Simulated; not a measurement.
# P_B (0) in a 54-atom cell of BP (F-43m)

Aim: the structure, spin and electronic states of P_B in BP (F-43m) with charge 0. The model is a cell of 54 host atoms with 1 B taken out and 1 P put in.

Main program and level: unnamed code; plane-wave PAW DFT, r2SCAN and PBEsol; relaxation and single points of a defect supercell.

Most raw output is cut from this account.

## (1) Set-up

The cell holds 54 atoms: 26 B and 28 P. Cell: a = 9.623 Å, b = 9.623 Å, c = 9.623 Å, α = 60.0°, β = 60.0°, γ = 60.0°. It derives from BP (space group F-43m). Nearest the centre at fractional (0.667, 0.333, 0.667): P47 at 0.00 Å, P40 at 1.96 Å, P22 at 1.96 Å, P24 at 1.96 Å, P28 at 1.96 Å, B43 at 3.21 Å, B35 at 3.21 Å, B11 at 3.21 Å.

As a file:

```xyz
54
Lattice="0.0000 6.8048 6.8048 6.8048 0.0000 6.8048 6.8048 6.8048 0.0000" Properties=species:S:1:pos:R:3 pbc="T T T"
B     0.0000    0.0000    0.0000
P     3.4024    3.4024    3.4024
B     2.2683    2.2683    0.0000
P     5.6707    5.6707    3.4024
B     4.5365    4.5365    0.0000
P     7.9389    7.9389    3.4024
B     2.2683    0.0000    2.2683
P     5.6707    3.4024    5.6707
B     4.5365    2.2683    2.2683
P     7.9389    5.6707    5.6707
B     6.8048    4.5365    2.2683
P    10.2072    7.9389    5.6707
B     4.5365    0.0000    4.5365
P     7.9389    3.4024    7.9389
B     6.8048    2.2683    4.5365
P    10.2072    5.6707    7.9389
B     9.0731    4.5365    4.5365
P    12.4755    7.9389    7.9389
B     0.0000    2.2683    2.2683
P     3.4024    5.6707    5.6707
B     2.2683    4.5365    2.2683
P     5.6707    7.9389    5.6707
B     4.5365    6.8048    2.2683
P     7.9389   10.2072    5.6707
B     2.2683    2.2683    4.5365
P     5.6707    5.6707    7.9389
B     4.5365    4.5365    4.5365
P     7.9389    7.9389    7.9389
B     6.8048    6.8048    4.5365
P    10.2072   10.2072    7.9389
B     4.5365    2.2683    6.8048
P     7.9389    5.6707   10.2072
B     6.8048    4.5365    6.8048
P    10.2072    7.9389   10.2072
B     9.0731    6.8048    6.8048
P    12.4755   10.2072   10.2072
B     0.0000    4.5365    4.5365
P     3.4024    7.9389    7.9389
B     2.2683    6.8048    4.5365
P     5.6707   10.2072    7.9389
B     4.5365    9.0731    4.5365
P     7.9389   12.4755    7.9389
B     2.2683    4.5365    6.8048
P     5.6707    7.9389   10.2072
B     4.5365    6.8048    6.8048
P     7.9389   10.2072   10.2072
P     6.8048    9.0731    6.8048
P    10.2072   12.4755   10.2072
B     4.5365    4.5365    9.0731
P     7.9389    7.9389   12.4755
B     6.8048    6.8048    9.0731
P    10.2072   10.2072   12.4755
B     9.0731    9.0731    9.0731
P    12.4755   12.4755   12.4755
```

Known beforehand: the electronic dielectric constant, 9.31, and the static one, 9.42, computed on the host (DFPT, PBEsol, on the r2SCAN cell), and a cell off the functional's own equilibrium shifts the ionic part.

The cell's shortest repeat is 9.6 Å.

## (2) Relaxing the atoms, r2SCAN

Random displacements of about 0.05 Å break the site symmetry at the start, so that the relaxation can reach a distorted minimum if there is one. Forces are taken on a 2×2×2 shifted mesh.

The input, q0.relax/input.yaml:

```yaml
crystal:
  lattice:
    - [0.0, 2.26826757, 2.26826757]
    - [2.26826757, 0.0, 2.26826757]
    - [2.26826757, 2.26826757, 0.0]
  atoms:
    - { symbol: B, position: [0.0, 0.0, 0.0] }
    - { symbol: P, position: [0.75, 0.75, 0.75] }
  supercell: [3, 3, 3]
  defects: [{ substitution: { at: 46, symbol: P } }]
basis:
  ecutwfc: 500
  xc_grid: 2
hamiltonian:
  xc: r2scan
kpoints:
  mp_grid: { grid: [2, 2, 2], shift: [0.5, 0.5, 0.5] }
scf:
  occupations: { method: fixed }
  max_iter: 60
output:
  forces: true
  charged_corrections: { epsilon: 9.31, static_epsilon: 9.42 }
relax:
  f_tol: 0.02
  max_steps: 80
  random_displacement: { amplitude: 0.05, seed: 5102 }
checkpoint:
  write: "../q0.relax.run"
  compress: false
  write_wavefunctions: true
  write_every: 100000
```

Launch:

```console
> dft run input.yaml --threads 4 --pin off --max-ram 7536MiB --backend cpu --events-out ev --progress --plain --runs-dir out
```

Wall time 2.9 min (4 threads of Arm Neoverse V1, shared host); peak memory 3 GiB.

Step by step:

```
step  energy less that of the first step (eV)  largest force component (eV/Å)
   1                                   0.0000                          3.7684
   2                                  -2.8893                          1.0830
   3                                  -3.1703                          1.3330
   4                                  -3.3103                          0.4409
   5                                  -3.3344                          0.0591
   6                                  -3.3348                          0.0152
```

The atoms that moved most (Å, from the sites as typed, ahead of the random displacement, the mean shift of all atoms taken out):

```
atom      dx      dy      dz  length
 P28   0.121  -0.154   0.122   0.231
 P24   0.121   0.122  -0.153   0.230
 P40  -0.152   0.121   0.121   0.229
 P22  -0.085  -0.085  -0.085   0.147
 P47   0.037   0.035   0.036   0.062
 B51  -0.011  -0.024   0.022   0.034
 B37  -0.011   0.022  -0.024   0.034
 B35   0.022  -0.024  -0.011   0.034
```

The largest force component ends at 0.0152 eV/Å, within the tolerance of 0.02 eV/Å. The energy fell by 3.33 eV, counted from the randomly displaced start.

Neighbours of P47 at the end:

```
atom  distance (Å)
 P28         2.174
 P40         2.174
 P24         2.174
 P22         2.174
 B53         3.182
 B43         3.182
 B11         3.183
 B35         3.240
 B25         3.240
 B51         3.241
  B9         3.241
 B37         3.241
  B5         3.242
 B29         3.271
 B45         3.272
 B41         3.272
```

## (3) Single point on the relaxed structure

This run also reports how far each state near the gap is spread.

The input, q0.point/input.yaml:

```yaml
crystal:
  checkpoint: "../q0.relax.run"
  host: checkpoint
basis:
  ecutwfc: 500
  xc_grid: 2
hamiltonian:
  xc: r2scan
kpoints:
  mp_grid: { grid: [2, 2, 2], shift: [0.5, 0.5, 0.5] }
scf:
  occupations: { method: fixed }
  max_iter: 60
output:
  forces: true
  eigenvalues: true
  charged_corrections:
    epsilon: 9.31
    static_epsilon: 9.42
    defect_position: [0.666667, 0.333333, 0.666667]
  eigenstates: { localisation: true }
  populations: true
  band_densities: [{ bands: [v1, v1] }, { bands: [c1, c1] }]
  write_density: true
  write_potential: true
  volumetric_format: npy
  elf: true
checkpoint:
  read: "../q0.relax.run"
  write: "../q0.point.run"
  compress: false
  write_wavefunctions: false
  write_every: 100000
```

The job ended after 32 s (4 threads; peak memory 2.6 GiB).

From eigenstates.tsv, first k-point; energies on the run's zero. The participation number counts the atoms that a state is spread over, of 54; bands count from 0.

```
spin  band  energy (eV)  occupation  participation  largest share on  share
both   103        8.160        2.00           52.9               B21   0.02
both   104        8.160        2.00           52.9               B21   0.02
both   105        8.353        2.00           51.5               B21   0.03
both   106        9.101        2.00           52.5                B1   0.02
both   107        9.101        2.00           52.5               B27   0.02
both   108       10.582        2.00           22.7               P47   0.11
both   109       10.987        0.00           32.6               P47   0.10
both   110       10.988        0.00           32.7               P47   0.10
both   111       11.199        0.00           29.2               P47   0.11
both   112       11.381        0.00           44.4               P24   0.05
both   113       11.381        0.00           44.5               P40   0.05
```

Under r2SCAN at the first k-point of a 2×2×2 shifted mesh, the highest filled state is spread over 23 of 54 atoms, and the lowest empty one, 0.41 eV above it, is spread over 33 of 54 atoms.

Valence electrons by atom (Löwdin), nearest atoms first, with the excess over far atoms of the same element, which can also hold differences between inequivalent host sites (the log counts sites from 0):

```
atom  distance from the centre (Å)  electrons  excess
 P47                          0.06      4.754   0.515
 P22                          2.11      4.307   0.068
 P28                          2.19      4.311   0.072
 P24                          2.19      4.311   0.072
 P40                          2.20      4.311   0.072
 B29                          3.22      3.706   0.008
 B45                          3.22      3.705   0.008
 B41                          3.22      3.705   0.008
```

Smooth density of the highest filled band in the ac plane at fractional y = 0.333, through the centre, with atoms of B and P within 0.45 Å of it.

Ten steps, logarithmic in the rise over the least value, from '_' (0.000 Å⁻³) to '@' (0.067 Å⁻³), each cell a mean:
```
::----....::::....::--==--::::--====::::--::....__..::
........::====::....--==++****++++==--::::::----::....
______..--==++--....--==**####**++--::..::--==++==::__
______..::====--::..::==++******==::..::::--======--..
....____..::--::::::::--==++++++==++++++==--------::::
--::..____..::::::::------====++##%%%%%%**==--::::::::
====--..__..::------==------==**####@@@@%%**--....::::
==++++--..__--==----====------++**++**@@@@##--..::--::
==++++==::..--====----------::--++**++##%%**--::======
--======------------::::::::--::--++**####++==++++++==
..::::::::------::....::::------::--==++++++**##**++--
..::::::::::----..____..----------::----==++**####++::
------::::::::::::......::----::::--------==++****++::
======--::....::----::::..::::::::--==------====++==--
++++==--..__..::--====::......::::--====--------------
==**++--..__..::::--==--::____::----------::........::
::++++==----::::::::----::::..::====----::::::::......
::--==++++++++==::::::::::::------====--::::--==--::..
__..--==******++::____....::------::::::::::==++==--::
____::--++****++--__....::::::----..______..--====--..
......::--++++++--::::::::::::::----::..____..::::::..
--::....::--====++++====--::..::==++==--..______....::
====::..__..::==++**++====--..::==++++==--..______..--
--==--..____..::--==++==--::..::========--::______..::
```
Columns run along a (9.6 Å), rows up along c (9.6 Å). Atoms in or near the plane, at fractional coordinates: B at (0.00, 0.00), B at (0.00, 0.33), B at (0.00, 0.67), B at (0.33, 0.00), B at (0.33, 0.33), B at (0.33, 0.67), B at (0.67, 0.00), B at (0.67, 0.33), P at (0.67, 0.67).

Smooth density of the lowest empty band in the ac plane at fractional y = 0.333, through the centre, with atoms of B and P within 0.45 Å of it.

Values in Å⁻³, 13 rows by 16 columns, each cell a mean:
```
0.003 0.002 0.002 0.004 0.003 0.002 0.002 0.003 0.007 0.006 0.004 0.003 0.001 0.003 0.002 0.002
0.001 0.002 0.001 0.006 0.007 0.002 0.001 0.006 0.015 0.017 0.014 0.008 0.003 0.002 0.004 0.002
0.001 0.001 0.001 0.001 0.002 0.002 0.001 0.006 0.017 0.016 0.016 0.022 0.012 0.004 0.002 0.002
0.004 0.002 0.003 0.004 0.004 0.002 0.003 0.005 0.019 0.050 0.021 0.041 0.028 0.012 0.005 0.002
0.005 0.007 0.006 0.009 0.009 0.005 0.006 0.012 0.016 0.020 0.027 0.025 0.017 0.016 0.011 0.003
0.005 0.006 0.006 0.009 0.006 0.004 0.004 0.006 0.025 0.026 0.017 0.044 0.028 0.014 0.017 0.005
0.005 0.005 0.003 0.004 0.003 0.002 0.004 0.006 0.006 0.018 0.016 0.008 0.012 0.010 0.010 0.004
0.004 0.004 0.003 0.002 0.003 0.003 0.003 0.004 0.005 0.004 0.007 0.004 0.002 0.002 0.002 0.002
0.004 0.004 0.002 0.002 0.002 0.003 0.004 0.002 0.002 0.004 0.005 0.003 0.001 0.002 0.001 0.002
0.002 0.003 0.003 0.003 0.002 0.002 0.002 0.003 0.005 0.007 0.009 0.005 0.001 0.005 0.008 0.003
0.001 0.002 0.005 0.007 0.002 0.002 0.002 0.002 0.005 0.009 0.007 0.005 0.002 0.001 0.005 0.003
0.001 0.001 0.002 0.004 0.003 0.003 0.004 0.004 0.004 0.007 0.006 0.003 0.002 0.001 0.001 0.001
0.001 0.001 0.001 0.001 0.003 0.004 0.005 0.004 0.005 0.006 0.006 0.004 0.002 0.001 0.002 0.003
```
Columns run along a (9.6 Å), rows up along c (9.6 Å). Atoms in or near the plane, at fractional coordinates: B at (0.00, 0.00), B at (0.00, 0.33), B at (0.00, 0.67), B at (0.33, 0.00), B at (0.33, 0.33), B at (0.33, 0.67), B at (0.67, 0.00), B at (0.67, 0.33), P at (0.67, 0.67).

Electrostatic potential energy in the ac plane at fractional y = 0.333, through the centre, with atoms of B and P within 0.45 Å of it. With pseudopotentials it is smooth inside the atoms' cores, unlike the true potential.

Ten even steps from '_' (-51 eV) to '@' (12 eV), each cell a mean:
```
__::##%%%%%%%%##==..::##%%####%%%%==..::##%%%%%%%%%%==
****%%%%##++**##%%##**%%%%##++**%%%%##**%%%%##++**##%%
@@@@@@@@%%++==**%%@@@@@@@@%%****##%%@@@@@@@@##++==**%%
@@@@@@@@@@##****%%@@@@@@@@@@%%%%%%@@@@@@@@@@@@##****%%
@@@@@@@@@@@@%%%%%%@@@@@@@@@@@@%%%%%%@@@@@@@@@@@@%%%%%%
%%@@@@@@@@@@@@%%%%%%@@@@@@@@@@%%**++##%%@@@@@@@@@@%%%%
==##@@@@@@@@%%++--==%%@@@@@@@@##::__..++%%@@@@@@%%**--
__--%%@@@@@@%%++____==%%@@@@@@%%--______++%%@@@@@@**..
..::**%%%%%%%%##==..::##%%%%%%%%**::____--%%%%%%%%%%==
****##%%##++**##%%****%%%%##**##%%##==--++%%%%####%%%%
@@@@@@@@%%++==**%%@@@@@@@@##++++##%%%%%%%%%%%%##++**%%
@@@@@@@@@@##****%%@@@@@@@@%%##**##%%@@@@@@@@@@%%##**##
@@@@@@@@@@@@%%%%%%@@@@@@@@@@@@%%%%%%@@@@@@@@@@@@%%%%%%
%%@@@@@@@@@@@@%%%%%%@@@@@@@@@@@@%%%%%%@@@@@@@@@@@@%%%%
++%%@@@@@@@@%%++--==%%@@@@@@@@%%**--++%%@@@@@@@@%%**--
__==%%@@@@@@@@++..__--%%@@@@@@@@++..__--%%@@@@@@@@**..
__::**%%%%%%%%%%==..::##%%%%%%%%%%==..::**%%%%%%%%%%==
**++##%%##++**##%%****%%%%##++++##%%**++##%%##++**##%%
@@@@@@@@%%++==**%%@@@@@@@@##++==**%%@@@@@@@@%%++==**%%
@@@@@@@@@@##****%%@@@@@@@@@@##****%%@@@@@@@@@@##****%%
@@@@@@@@@@@@%%%%%%@@@@@@@@@@@@%%%%%%@@@@@@@@@@@@%%%%%%
@@@@@@@@@@@@@@%%%%%%@@@@@@@@@@@@%%%%%%@@@@@@@@@@@@%%%%
++%%@@@@@@@@%%++::==%%@@@@@@@@%%++--==##@@@@@@@@%%++--
__==%%@@@@@@%%++____==%%@@@@@@%%++____--%%@@@@@@%%++__
```
Columns run along a (9.6 Å; values clipped at the 3rd and 97th percentile), rows up along c (9.6 Å). Atoms in or near the plane, at fractional coordinates: B at (0.00, 0.00), B at (0.00, 0.33), B at (0.00, 0.67), B at (0.33, 0.00), B at (0.33, 0.33), B at (0.33, 0.67), B at (0.67, 0.00), B at (0.67, 0.33), P at (0.67, 0.67).

## (4) Levels and charges at this geometry, PBEsol

PBEsol on the same structure is run to see how far the result rests on the functional, though not on the errors that semilocal functionals share. This run also reports how far each state near the gap is spread.

q0.pbesol/input.yaml, as its differences from q0.point/input.yaml of step 3:

```diff
@@ -4,6 +4,6 @@
 basis:
-  ecutwfc: 500
+  ecutwfc: 420
   xc_grid: 2
 hamiltonian:
-  xc: r2scan
+  xc: pbesol
 kpoints:
@@ -11,3 +11,3 @@
 scf:
-  occupations: { method: fixed }
+  occupations: { method: fermi_dirac, width: 0.01 }
   max_iter: 60
@@ -28,4 +28,3 @@
 checkpoint:
-  read: "../q0.relax.run"
-  write: "../q0.point.run"
+  write: "../q0.pbesol.run"
   compress: false
```

Wall time 32 s (4 threads); peak memory 2.1 GiB; 2 min of CPU time.

Under PBEsol at a 2×2×2 shifted mesh the largest force component on this structure is 0.09 eV/Å.

Under PBEsol at the first k-point of a 2×2×2 shifted mesh, the highest filled state is spread over 23 of 54 atoms, and the lowest empty one, 0.39 eV above it, is spread over 34 of 54 atoms.

Smooth density of the highest filled band in the ac plane at fractional y = 0.333, through the centre, with atoms of B and P within 0.45 Å of it.

Ten steps, logarithmic in the rise over the least value, from '0' (0.000 Å⁻³) to '9' (0.064 Å⁻³), each cell a mean:
```
233212211234323344223211012
111124421134566554322233211
000134531134677653212344420
000124432124566642122344431
110012322233455545554333322
332001222333444578886432222
443101233344334677998631123
455310343344333565699731232
455421344333332366578632444
344433334322223235677545553
122223332212233323455567753
122222331002333332334567752
333222222111233223334456653
444321123322222223443444543
554321123443111223443333334
565310122343210233333211112
355433222233222344432222111
234555542222223344432234321
013466652011223332222245532
002356653011222332000134431
111235554322222333210012221
322123445544322345432100112
443111245655431245553100013
343200123555321244444200012
```
Columns run along a (9.6 Å), rows up along c (9.6 Å). Atoms in or near the plane, at fractional coordinates: B at (0.00, 0.00), B at (0.00, 0.33), B at (0.00, 0.67), B at (0.33, 0.00), B at (0.33, 0.33), B at (0.33, 0.67), B at (0.67, 0.00), B at (0.67, 0.33), P at (0.67, 0.67).

From the caveats of place-levels on the r2SCAN run of this state at a 2×2×2 shifted mesh, each cut to its opening words:

- charge 0: its alignment with the host at atomic sites is doubtful: the mean over the far sites moves by -0.0839 eV from their farther parts to their nearer, more than [...]

## (5) Outcome

| Property | Result |
| --- | --- |
| charge | 0 |
| total moment | none, the run has no spin polarisation |
| energy gained in the first finished relaxation of this state as set up | 3.33 eV, from the randomly displaced start |
| largest displacement from the ideal sites (r2SCAN) | 0.23 Å |
| neighbours of P47 (r2SCAN) | P 2.17, P 2.17, P 2.17, P 2.17, B 3.18, B 3.18, B 3.18, B 3.24, B 3.24, B 3.24, B 3.24, B 3.24, B 3.24 Å |
| move of P47 off its site | 0.06 Å |
| highest filled state at the first k-point (r2SCAN, 2×2×2 shifted mesh) | spread over 23 of 54 atoms |
| lowest empty state at the first k-point (r2SCAN, 2×2×2 shifted mesh) | 0.41 eV above it, spread over 33 of 54 atoms |
| highest filled state at the first k-point (PBEsol, 2×2×2 shifted mesh) | spread over 23 of 54 atoms |
| lowest empty state at the first k-point (PBEsol, 2×2×2 shifted mesh) | 0.39 eV above it, spread over 34 of 54 atoms |

In words: At charge 0 the cell relaxes by 3.33 eV from its start (a figure that depends in part on that start) in its first finished relaxation; after the last one (r2SCAN) atoms stand up to 0.23 Å from the ideal sites; at the first k-point (r2SCAN, 2×2×2 shifted mesh) the highest filled state is spread over 23 of 54 atoms and the lowest empty one lies 0.41 eV above it. place-levels (r2SCAN) holds charge 0 at 0 μB (lowest) and 2 μB (0.46 eV over the lowest), and puts (+1/0) at 1.10 eV and (0/−1) at 1.50 eV (with band filling) (no change of the lowest state) above the valence top, with a gap of 1.41 eV. The energy fell by 3.335 eV from the randomly displaced start; against the sites as typed, P28 ends farthest off, by 0.23 Å, once the mean shift is taken out. Keep in mind (r2SCAN results): r2SCAN makes the gap too small and tends to spread out bound carriers.

[Logs are printed without paths, hosts, clocks, repeated set-up lines and the standing remarks that a program may print on its own settings, such as how far it seeks lower states.]

[Hosts, paths, dates, database ids (printed as entryN), source tags and the programs' standing remarks are cut or masked in the printed files.]

[A defect's name tells the site on which it was built; relaxed atoms can leave that site.]

[For some hosts the program warned that the k-mesh of the response run may be too coarse for force constants and the static dielectric constant; such warnings are not shown here.]
